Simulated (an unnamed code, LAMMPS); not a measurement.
# Amorphous carbon (150 atoms): a short ab initio trajectory

Wanted: a short trajectory of amorphous carbon (150 atoms) with its pair distributions.

Method: Kohn-Sham DFT, PBEsol, PAW (set soft_2), plane waves, in the unnamed code.

## Step 1: The starting structure

The cell holds 150 atoms: 150 C. Cell: a = 11.985 Å, b = 11.985 Å, c = 11.985 Å, α = 90.0°, β = 90.0°, γ = 90.0°. 150 atoms (150 C) placed at random at 1.74 g/cm³, melted at 5500 K for 10 ps at fixed volume with the LCBOP (Los and Fasolino, Phys. Rev. B 68, 024107 (2003)). Quenched from 5500 K to 300 K at 100 K/ps and fixed volume, held 5 ps.

Before any run, some limits are plain. The quench rate of 100 K/ps far exceeds what a furnace or splat quench reaches, so expect more defects and frozen-in strain than in a real sample. The network of bonds at the start is that of the classical potential that made the cell. Only the Γ point is sampled, in a cell whose shortest periodic width is 12 Å.

## Step 2: The classical run that made the cell

A classical potential makes the cell.

This step: classical MD, LCBOP (Los and Fasolino, Phys. Rev. B 68, 024107 (2003)) (LAMMPS 22 Jul 2025 - Update 4).

in.lmp

```
# melt-quench of C150
units metal
atom_style atomic
boundary p p p
region box block 0 11.9846 0 11.9846 0 11.9846
create_box 1 box
mass 1 12.0110   # C
create_atoms 1 random 150 577067 NULL overlap 1.62 maxtry 2000
pair_style lcbop
pair_coeff * * C.lcbop C
neigh_modify delay 0 every 1 check yes
thermo_style custom step time temp pe press density
thermo_modify norm yes
timestep 0.0005
thermo 100
min_style cg
minimize 1e-4 1e-4 200 2000
reset_timestep 0
velocity all create 5500 577068 mom yes dist gaussian
fix lim all nve/limit 0.05
fix lan all langevin 5500 5500 0.05 577069 zero yes
thermo 500
run 1000 post no
unfix lim
unfix lan
thermo 3333
fix md all nvt temp 5500 5500 0.05
run 20000 post no
unfix md
thermo 10400
fix md all nvt temp 5500 300 0.05
run 104000 post no
unfix md
thermo 5000
fix md all nvt temp 300 300 0.05
run 10000 post no
unfix md
write_dump all custom glass.dump id type xs ys zs modify sort id
```

Started as:

```sh
$ lmp -in in.lmp -log none -nocite
```

Numbers of over 12 decimals in the logs are rounded to 6 here.

What it wrote:

```text
LAMMPS (22 Jul 2025 - Update 4)
Created orthogonal box = (0 0 0) to (11.9846 11.9846 11.9846)
Created 150 atoms
   Step          Time           Temp          PotEng         Press         Density
         0   0              0             -1.9328457     -312044.86      1.7379963
        94   0.047          0             -5.7004582      45118.039      1.7379963
Minimization stats:
  Stopping criterion = energy tolerance
  Energy initial, next-to-last, final =
     -1.93284570972303  -5.69989740558547  -5.70045817445139
  Force two-norm initial, final = 124.87449 3.3210558
[... 14 lines left out ...]
[... 1 line left out ...]
   Step          Time           Temp          PotEng         Press         Density
[... 11 lines left out ...]
    125000   62.5           283.2842      -6.8915034     -112984.59      1.7379963
   Step          Time           Temp          PotEng         Press         Density
    125000   62.5           283.2842      -6.8915034     -112984.59      1.7379963
    130000   65             325.68689     -6.8973695     -113263.99      1.7379963
    135000   67.5           326.23728     -6.8970759     -117017.16      1.7379963
```

## Step 3: Dynamics started at 300 K

A Nosé–Hoover thermostat steers the temperature while disturbing the dynamics little. The time step is 1.0 fs.

input.yaml

```yaml
crystal:
  lattice:
    - [11.9846, 0.0, 0.0]
    - [0.0, 11.9846, 0.0]
    - [0.0, 0.0, 11.9846]
  atoms:
    - { symbol: C, position: [0.75452, 0.25063, 0.61467] }
    - { symbol: C, position: [0.2548, 0.29473, 0.06725] }
    - { symbol: C, position: [0.92683, 0.44225, 0.06916] }
    - { symbol: C, position: [0.76677, 0.83479, 0.29905] }
    - { symbol: C, position: [0.33839, 0.83944, 0.04363] }
    - { symbol: C, position: [0.44716, 0.3418, 0.60461] }
    - { symbol: C, position: [0.05863, 0.45746, 0.9102] }
    - { symbol: C, position: [0.26719, 0.85256, 0.59031] }
    - { symbol: C, position: [0.89306, 0.81516, 0.12178] }
    - { symbol: C, position: [0.69101, 0.68055, 0.68218] }
    - { symbol: C, position: [0.33742, 0.46762, 0.97809] }
    - { symbol: C, position: [0.21854, 0.15559, 0.7405] }
    - { symbol: C, position: [0.26876, 0.12669, 0.55294] }
    - { symbol: C, position: [0.20071, 0.70592, 0.43765] }
    - { symbol: C, position: [0.65536, 0.48373, 0.01644] }
    - { symbol: C, position: [0.86562, 0.7786, 0.91896] }
    - { symbol: C, position: [0.26241, 0.67629, 0.94477] }
    - { symbol: C, position: [0.75865, 0.73268, 0.48731] }
    - { symbol: C, position: [0.32943, 0.25117, 0.88688] }
    - { symbol: C, position: [0.15579, 0.12348, 0.19565] }
    - { symbol: C, position: [0.64954, 0.19266, 0.03816] }
    - { symbol: C, position: [0.21954, 0.86364, 0.06152] }
    - { symbol: C, position: [0.7163, 0.69634, 0.79887] }
    - { symbol: C, position: [0.14914, 0.76831, 0.34048] }
    - { symbol: C, position: [0.31866, 0.22476, 0.14574] }
    - { symbol: C, position: [0.99744, 0.99637, 0.15586] }
    - { symbol: C, position: [0.9589, 0.53214, 0.73926] }
    - { symbol: C, position: [0.63997, 0.50709, 0.36813] }
    - { symbol: C, position: [0.87972, 0.52714, 0.64376] }
    - { symbol: C, position: [0.53892, 0.52083, 0.98112] }
    - { symbol: C, position: [0.42636, 0.87523, 0.11617] }
    - { symbol: C, position: [0.30551, 0.34369, 0.96887] }
    [... 112 atom lines left out ...]
    - { symbol: C, position: [0.56676, 0.60526, 0.32498] }
    - { symbol: C, position: [0.62178, 0.59849, 0.63905] }
    - { symbol: C, position: [0.94205, 0.03253, 0.60251] }
    - { symbol: C, position: [0.43953, 0.1222, 0.02896] }
    - { symbol: C, position: [0.08567, 0.89571, 0.64878] }
    - { symbol: C, position: [0.25426, 0.17896, 0.23468] }
kpoints:
  mp_grid: { grid: [1, 1, 1] }
hamiltonian:
  xc: pbesol
scf:
  occupations: { method: gaussian, width: 0.025 }
output:
  forces: true
md:
  timestep: 1.0
  n_steps: 82
  ensemble: nvt_nose_hoover
  temperature: 300
  initial_velocities: maxwell_boltzmann
  seed: 6394
```

Started as:

```sh
$ dft run input.yaml --threads 4 --pin off --max-ram 8192MiB --backend cpu --events-out ev --progress --plain --runs-dir out
```

What it wrote:

```text
Warning: md: disabling space-group detection — thermal motion breaks the input geometry's symmetry, so no spatial operation reduces the k-mesh or symmetrises the density; time reversal is kept, so that k and −k are solved as one point where they differ and the mesh holds both, and exact exchange and, on two spinor components, a DFT+U term hold to it where the run has them: [...]
Engine: dft, aarch64-unknown-linux-gnu
Pseudopotentials: kind: paw
Pseudopotential: C, paw, valence charge 4, recommended cutoff 420 eV (normal), C.paw
[... 3 lines on functional and potentials left out ...]
Crystal: 150 atoms, lattice volume = 1721.356 Å³
Basis set: ecut = 420 eV, 33641 PW (Γ), exchange–correlation on 162×162×162 points (8 copies of the dense FFT grid, shifted against one another)
Bands: 450, of which v1, the nominal top of the filled ones, is band 300 counted from 1 (299 counted from 0)
Symmetry: 1 space group operations
k-points: 1
[... 4 lines on functional and potentials left out ...]
Initial density: superposition of atomic densities (neutral atoms: chi_scale 0, normalization atom), corrected by the library's trained network
Initial wavefunctions: pseudopotential atomic-orbital guess
Functional: x = pbesol(κ = 0.804, μ = 0.123457), c = pbesol(β = 0.046)
SCF iter   1: F=—  HF=-36866.769920 eV  |F-HF|=—  |Δ(HF+E_count)|=         —  Δρ=1.48e-2  dr2=8.66e0  ethr=1.77e-3  ⟨swp⟩=6.0  Hψ=1986  notcnv=0  defer=95
preconditioner: auto → LDOS  [insulator: Δε(μ)=0.074 eV  Ē_g=13.375 eV  σ=0.025 eV  W_gap=0.96  n_scr=364 (ndim 8)  ℏωp=21.9 eV  f_vac=0.176  D(μ)=9.99/eV (n_scr^D=26)  ε∞_Penn≈3.7  β→1.0]
SCF iter   2: F=—  HF=-36866.333549 eV  |F-HF|=—  |Δ(HF+E_count)|=   4.36e-1  Δρ=1.22e-2  dr2=9.14e0  ethr=1.44e-3  ⟨swp⟩=3.0  Hψ=751  notcnv=0  defer=142
SCF iter   3: F=—  HF=-36865.808052 eV  |F-HF|=—  |Δ(HF+E_count)|=   5.25e-1  Δρ=3.03e-3  dr2=2.91e-1  ethr=1.44e-3  ⟨swp⟩=2.0  Hψ=342  notcnv=0  defer=142
SCF iter   4: F=—  HF=-36865.799373 eV  |F-HF|=—  |Δ(HF+E_count)|=   8.68e-3  Δρ=1.28e-3  dr2=6.57e-2  ethr=4.86e-5  ⟨swp⟩=3.0  Hψ=542  notcnv=0  defer=142
SCF iter   5: F=—  HF=-36865.796011 eV  |F-HF|=—  |Δ(HF+E_count)|=   3.36e-3  Δρ=7.35e-4  dr2=1.83e-2  ethr=1.10e-5  ⟨swp⟩=2.0  Hψ=534  notcnv=0  defer=142
SCF iter   6: F=—  HF=-36865.794824 eV  |F-HF|=—  |Δ(HF+E_count)|=   1.19e-3  Δρ=3.40e-4  dr2=3.77e-3  ethr=3.06e-6  ⟨swp⟩=2.0  Hψ=383  notcnv=0  defer=142
SCF iter   7: F=—  HF=-36865.794556 eV  |F-HF|=—  |Δ(HF+E_count)|=   2.68e-4  Δρ=1.77e-4  dr2=9.27e-4  ethr=6.29e-7  ⟨swp⟩=2.0  Hψ=554  notcnv=0  defer=142
SCF iter   8: F=—  HF=-36865.794509 eV  |F-HF|=—  |Δ(HF+E_count)|=   4.77e-5  Δρ=9.14e-5  dr2=2.44e-4  ethr=1.55e-7  ⟨swp⟩=2.0  Hψ=569  notcnv=0  defer=142
SCF iter   9: F=—  HF=-36865.794484 eV  |F-HF|=—  |Δ(HF+E_count)|=   2.44e-5  Δρ=4.71e-5  dr2=6.87e-5  ethr=4.07e-8  ⟨swp⟩=2.0  Hψ=554  notcnv=0  defer=142
SCF iter  10: F=—  HF=-36865.797803 eV  |F-HF|=—  |Δ(HF+E_count)|=   3.32e-3  Δρ=2.67e-5  dr2=2.08e-5  ethr=1.15e-8  ⟨swp⟩=1.0  Hψ=450  notcnv=0  defer=142
SCF iter  11: F=—  HF=-36865.797801 eV  |F-HF|=—  |Δ(HF+E_count)|=   1.83e-6  Δρ=1.56e-5  dr2=6.75e-6  ethr=3.46e-9  ⟨swp⟩=2.0  Hψ=386  notcnv=0  defer=142
SCF iter  12: F=—  HF=-36865.797801 eV  |F-HF|=—  |Δ(HF+E_count)|=   6.64e-7  Δρ=7.16e-6  dr2=1.41e-6  ethr=1.13e-9  ⟨swp⟩=2.0  Hψ=536  notcnv=0  defer=142
SCF iter  13: F=—  HF=-36865.797801 eV  |F-HF|=—  |Δ(HF+E_count)|=   1.28e-7  Δρ=3.35e-6  dr2=3.19e-7  ethr=2.36e-10  ⟨swp⟩=2.0  Hψ=534  notcnv=0  defer=142
SCF iter  14: F=-36865.797801 eV  HF=-36865.797801 eV  |F-HF|=4.83e-8  |Δ(HF+E_count)|=   2.91e-8  Δρ=1.53e-6  dr2=6.45e-8  ethr=1.67e-11  ⟨swp⟩=3.0  Hψ=1055  notcnv=0
SCF 1 converged in 14 iterations: F = -36865.797801 eV  dr2 = 6.45e-8
  greatest PAW one-centre occupation: 0.684 electrons in one spin orbital (limit 2), on the C atom at site 73 (counted from 0), in its partial waves of l = 0
md step     0: t =     0.00 fs  T =   300.0 K  F+E_penalty+E_count = -36865.79780060 eV  E_kin = 5.777922 eV  conserved = -36860.01987865 eV  (14 SCF iters)
[... from here on, the SCF cycles and remarks between the steps are left out ...]
md step     1: t =     1.00 fs  T =   313.8 K  F+E_penalty+E_count = -36866.06605114 eV  E_kin = 6.043204 eV  conserved = -36860.02284018 eV  (13 SCF iters)
md step     2: t =     2.00 fs  T =   346.3 K  F+E_penalty+E_count = -36866.70078315 eV  E_kin = 6.669905 eV  conserved = -36860.03079448 eV  (13 SCF iters)
md step     3: t =     3.00 fs  T =   391.3 K  F+E_penalty+E_count = -36867.57826119 eV  E_kin = 7.535428 eV  conserved = -36860.04243245 eV  (13 SCF iters)
md step     4: t =     4.00 fs  T =   439.4 K  F+E_penalty+E_count = -36868.51978751 eV  E_kin = 8.463475 eV  conserved = -36860.05506351 eV  (14 SCF iters)
md step     5: t =     5.00 fs  T =   481.2 K  F+E_penalty+E_count = -36869.33528917 eV  E_kin = 9.267428 eV  conserved = -36860.06485167 eV  (7 SCF iters)
md step     6: t =     6.00 fs  T =   509.3 K  F+E_penalty+E_count = -36869.88325227 eV  E_kin = 9.809271 eV  conserved = -36860.06793680 eV  (7 SCF iters)
md step     7: t =     7.00 fs  T =   522.1 K  F+E_penalty+E_count = -36870.12804064 eV  E_kin = 10.054638 eV  conserved = -36860.06282750 eV  (7 SCF iters)
md step     8: t =     8.00 fs  T =   523.8 K  F+E_penalty+E_count = -36870.15832304 eV  E_kin = 10.089002 eV  conserved = -36860.05267040 eV  (7 SCF iters)
md step     9: t =     9.00 fs  T =   522.8 K  F+E_penalty+E_count = -36870.13670181 eV  E_kin = 10.068561 eV  conserved = -36860.04390472 eV  (8 SCF iters)
md step    10: t =    10.00 fs  T =   525.9 K  F+E_penalty+E_count = -36870.20314712 eV  E_kin = 10.128466 eV  conserved = -36860.04133375 eV  (16 SCF iters)
md step    11: t =    11.00 fs  T =   535.5 K  F+E_penalty+E_count = -36870.40275846 eV  E_kin = 10.313597 eV  conserved = -36860.04503655 eV  (9 SCF iters)
md step    12: t =    12.00 fs  T =   549.1 K  F+E_penalty+E_count = -36870.68367689 eV  E_kin = 10.575530 eV  conserved = -36860.05135528 eV  (10 SCF iters)
md step    13: t =    13.00 fs  T =   562.0 K  F+E_penalty+E_count = -36870.95218398 eV  E_kin = 10.824768 eV  conserved = -36860.05586213 eV  (9 SCF iters)
md step    14: t =    14.00 fs  T =   570.9 K  F+E_penalty+E_count = -36871.13966054 eV  E_kin = 10.994757 eV  conserved = -36860.05638957 eV  (7 SCF iters)
md step    15: t =    15.00 fs  T =   575.0 K  F+E_penalty+E_count = -36871.23619479 eV  E_kin = 11.074607 eV  conserved = -36860.05392525 eV  (8 SCF iters)
md step    16: t =    16.00 fs  T =   576.2 K  F+E_penalty+E_count = -36871.27753052 eV  E_kin = 11.097680 eV  conserved = -36860.05091843 eV  (8 SCF iters)
md step    17: t =    17.00 fs  T =   576.7 K  F+E_penalty+E_count = -36871.30870932 eV  E_kin = 11.107123 eV  conserved = -36860.04931364 eV  (9 SCF iters)
md step    18: t =    18.00 fs  T =   577.7 K  F+E_penalty+E_count = -36871.35369169 eV  E_kin = 11.126177 eV  conserved = -36860.04983391 eV  (10 SCF iters)
md step    19: t =    19.00 fs  T =   578.8 K  F+E_penalty+E_count = -36871.40383389 eV  E_kin = 11.146642 eV  conserved = -36860.05202336 eV  (8 SCF iters)
md step    20: t =    20.00 fs  T =   578.2 K  F+E_penalty+E_count = -36871.42567292 eV  E_kin = 11.136607 eV  conserved = -36860.05437520 eV  (16 SCF iters)
md step    21: t =    21.00 fs  T =   574.5 K  F+E_penalty+E_count = -36871.38502464 eV  E_kin = 11.064121 eV  conserved = -36860.05481543 eV  (10 SCF iters)
md step    22: t =    22.00 fs  T =   567.4 K  F+E_penalty+E_count = -36871.27829760 eV  E_kin = 10.927129 eV  conserved = -36860.05207151 eV  (10 SCF iters)
md step    23: t =    23.00 fs  T =   559.2 K  F+E_penalty+E_count = -36871.15029175 eV  E_kin = 10.769691 eV  conserved = -36860.04714086 eV  (9 SCF iters)
[...]
md step    75: t =    75.00 fs  T =   532.5 K  F+E_penalty+E_count = -36873.02200412 eV  E_kin = 10.254993 eV  conserved = -36860.06236278 eV  (8 SCF iters)
md step    76: t =    76.00 fs  T =   541.2 K  F+E_penalty+E_count = -36873.23696467 eV  E_kin = 10.422929 eV  conserved = -36860.06851095 eV  (10 SCF iters)
md step    77: t =    77.00 fs  T =   543.6 K  F+E_penalty+E_count = -36873.32633469 eV  E_kin = 10.469787 eV  conserved = -36860.06928328 eV  (6 SCF iters)
md step    78: t =    78.00 fs  T =   539.4 K  F+E_penalty+E_count = -36873.28206874 eV  E_kin = 10.387893 eV  conserved = -36860.06477098 eV  (7 SCF iters)
md step    79: t =    79.00 fs  T =   532.1 K  F+E_penalty+E_count = -36873.17771232 eV  E_kin = 10.248086 eV  conserved = -36860.05807654 eV  (8 SCF iters)
md step    80: t =    80.00 fs  T =   527.1 K  F+E_penalty+E_count = -36873.11967440 eV  E_kin = 10.152299 eV  conserved = -36860.05374671 eV  (13 SCF iters)
md step    81: t =    81.00 fs  T =   527.9 K  F+E_penalty+E_count = -36873.17748922 eV  E_kin = 10.166824 eV  conserved = -36860.05473217 eV  (7 SCF iters)
md step    82: t =    82.00 fs  T =   533.8 K  F+E_penalty+E_count = -36873.33950789 eV  E_kin = 10.280688 eV  conserved = -36860.05990793 eV  (12 SCF iters)
SCF converged after 12 iterations
Free energy (F): -36873.339508 eV
Harris-Foulkes:  -36873.339508 eV  (|F-HF|=5.49e-8)
Internal energy: -36873.317986 eV  (E = F + TS)
E sigma→0 (E₀):  -36873.328747 eV
Entropy (-TS):   -0.021522 eV (-0.143 meV/atom)
Fermi energy:    4.148284 eV
--- Per-component energies (eV) ---
  E_band       = -2644.187566
  E_kinetic    = 13220.136194
  E_local      = -35200.384062  (includes V_loc(G=0)·N_el)
  E_nonlocal   = 4050.095130
  E_hartree    = 12486.395494
  E_xc         = -7006.422116
  E_vxc        = -8699.607404  (∫ρ·V_xc dr)
  E_paw        = -14277.657881  (= ΣΔE_a)
  E_vpaw       = -987.222781  (= ΣTr[D̂ρ^β])
  E_aug_tail   = 0.001182  (compensation charges beyond the density's cutoff)
  E_ewald      = -10148.647001
  E_core_change = 3.165076  (= ΣΔE_core)
  E_smearing   = -0.021522  (= −TS)
  E_closure    = 0.000000  (closes the sum)
  Σ components = -36873.339508   (vs F -36873.339508, Δ=0.00e0)
--- Forces (eV/Å), atoms counted from 1 ---
  atom   1  C     -0.32266090    -0.54883029    -1.22895361
  atom   2  C     -0.15327819     0.08767836    -2.70572586
  atom   3  C     -1.65206649    -1.30667869     0.68278647
  atom   4  C     -2.00301628     1.23702149     1.13462672
  atom   5  C      1.11196366    -0.48962438     0.23726823
  atom   6  C     -3.48312555    -1.71983292     3.16228737
  atom   7  C     -1.19010821    -0.98907298     0.10784191
  atom   8  C      1.04462038     0.76751067    -0.74770548
  atom   9  C     -0.65428258    -0.79068095    -0.00878994
  atom  10  C      1.17740922    -0.08210502    -0.10836127
  atom  11  C      1.03410671    -0.26929039    -1.05884233
  atom  12  C      0.77505140     0.60138594     0.61003146
  atom  13  C     -1.27897729    -1.04161812     2.13802219
  atom  14  C     -0.54873591     0.72423171    -0.69747687
[...]
atom 149  C     -0.07604347    -0.84947094     0.90451911
  atom 150  C     -0.11540883    -0.28423067    -1.25386909
  max |Σ_I F_I| component: 8.55e-5 eV/Å
--- MD trajectory: 82 steps, t = 0.0 → 82.0 fs ---
  final state: T = 533.8 K   F+E_penalty+E_count = -36873.33950789 eV   E_kin = 10.280688 eV
  conserved energy: peak-to-peak 5.378e-2 eV (3.585e-4 eV/atom) over 82.0 fs
```

It took 23 min on 4 threads of Arm Neoverse V2, shared host; peak memory 2.4 GiB.

The program notes that it switched symmetry off.

The trajectory, sampled:

```csv
time (fs),T (K),potential (meV/atom),conserved (meV/atom)
0.0,300,0.0,0.00
5.0,481,-23.6,-0.30
11.0,536,-30.7,-0.17
16.0,576,-36.5,-0.21
22.0,567,-36.5,-0.21
27.0,579,-39.3,-0.17
33.0,637,-48.9,-0.30
38.0,560,-40.7,-0.16
44.0,601,-48.4,-0.31
49.0,530,-40.9,-0.22
55.0,511,-40.1,-0.24
60.0,533,-44.3,-0.27
66.0,563,-49.7,-0.28
71.0,530,-46.7,-0.24
77.0,544,-50.2,-0.33
82.0,534,-50.3,-0.27
```

Mean square displacement from the first frame to the last: C 0.11 Å².

Mean square displacement against time lag:

```csv
time lag (fs),mean square displacement (Å²)
1.0,1.1e-4
2.0,4.5e-4
4.0,0.00177
6.0,0.00383
7.0,0.00508
9.0,0.00790
11.0,0.0110
12.0,0.0126
14.0,0.0157
16.0,0.0189
17.0,0.0204
19.0,0.0234
21.0,0.0263
22.0,0.0278
24.0,0.0306
26.0,0.0334
27.0,0.0349
29.0,0.0377
31.0,0.0406
32.0,0.0420
34.0,0.0449
36.0,0.0476
37.0,0.0490
39.0,0.0516
41.0,0.0541
```

Over the second half of 82 fs the temperature averages 543 K with swings of 27 K r.m.s. The conserved energy stays within 0.36 meV/atom, peak to peak. The atoms reach a mean square displacement of 0.11 Å² at the end; the farthest move is 0.93 Å. The mean temperature of 543 K lies well off the 300 K of the input, so the thermostat hasn't yet brought the run to equilibrium. The count of bonds goes from 217 in the first frame to 219 in the last, by one set of cutoffs: 0 pairs passed out of them and 2 came within. The run spans 0.08 ps, too short for its means to be equilibrium values.

## Step 4: Structure statistics late in the run

The g(r) is a mean over the second half; what follows it is taken at the last frame.

Density 1.74 g/cm³, 11.48 Å³ an atom.

Mean of 15 frames. Pair distribution function in bins of 0.1 Å:

```csv
r (Å),total
1.05,0.00
1.15,0.04
1.25,0.32
1.35,2.37
1.45,6.38
1.55,2.75
1.65,0.47
1.75,0.11
1.85,0.02
1.95,0.03
2.05,0.06
2.15,0.06
2.25,0.32
2.35,1.15
2.45,2.12
2.55,2.01
2.65,1.62
2.75,1.09
2.85,0.80
2.95,0.62
3.05,0.64
3.15,0.58
3.25,0.65
3.35,0.67
3.45,0.85
3.55,0.93
3.65,1.18
3.75,1.31
3.85,1.19
3.95,1.00
4.05,0.83
4.15,0.81
4.25,0.95
4.35,0.93
4.45,1.00
4.55,1.03
4.65,1.05
4.75,0.97
4.85,0.99
4.95,1.08
5.05,1.08
5.15,1.09
5.25,1.03
5.35,0.98
```

Bonds by pair of elements; cutoffs follow the first minimum of g(r), held within bounds set by covalent radii, and pairs that aren't listed don't count as bonded:

```csv
pair A-B,cutoff (Å),bonds,mean length (Å),spread (Å),shortest (Å),B about A,A about B
C-C,1.85,219,1.47,0.085,1.20,2.92,2.92
```

How many atoms have how many bonded neighbours:

```csv
element,mean,2,3,4
C,2.92,15,132,3
```

Bond angles (no mean is given where the spread exceeds 20°):

```csv
angle,count,mean (°),spread (°)
C-C-C,429,120,14.1
```

Bond length by coordination (bonds to H left out):

```csv
element,coordination,atoms,mean bond length (Å)
C,2,15,1.33
C,3,132,1.48
C,4,3,1.55
```

Rings of the network by King's shortest-path rule, up to 12 atoms, one path for each pair of neighbours; H, halogens, alkali and alkaline-earth atoms are left out, and the last column divides by all other atoms, bonded or not:

```csv
ring size (atoms),rings,per network atom
3,1,0.007
4,1,0.007
5,8,0.053
6,16,0.107
7,14,0.093
8,8,0.053
9,12,0.08
10,13,0.087
11,17,0.113
12,9,0.06
```

With the cutoffs above, 88 % of C atoms have 3 bonded neighbours. The C-C-C angle averages 120° with a spread of 14°. Read as hybridisation, 2 % of the carbon is sp3 and 88 % sp2. Bonds at C atoms with 2 neighbours average 1.33 Å, against 1.55 Å at those with 4. Rings of 11 atoms are the most common (17 % of those counted); sizes run from 3 to 12, where the search stops.

(Part 1 of 2 ends here.)

[Logs are printed without paths, hosts, clocks, repeated set-up lines and the standing remarks that a program may print on its own settings, such as how far it seeks lower states.]

[Hosts, paths, dates, database ids (printed as entryN), source tags and the programs' standing remarks are cut or masked in the printed files.]
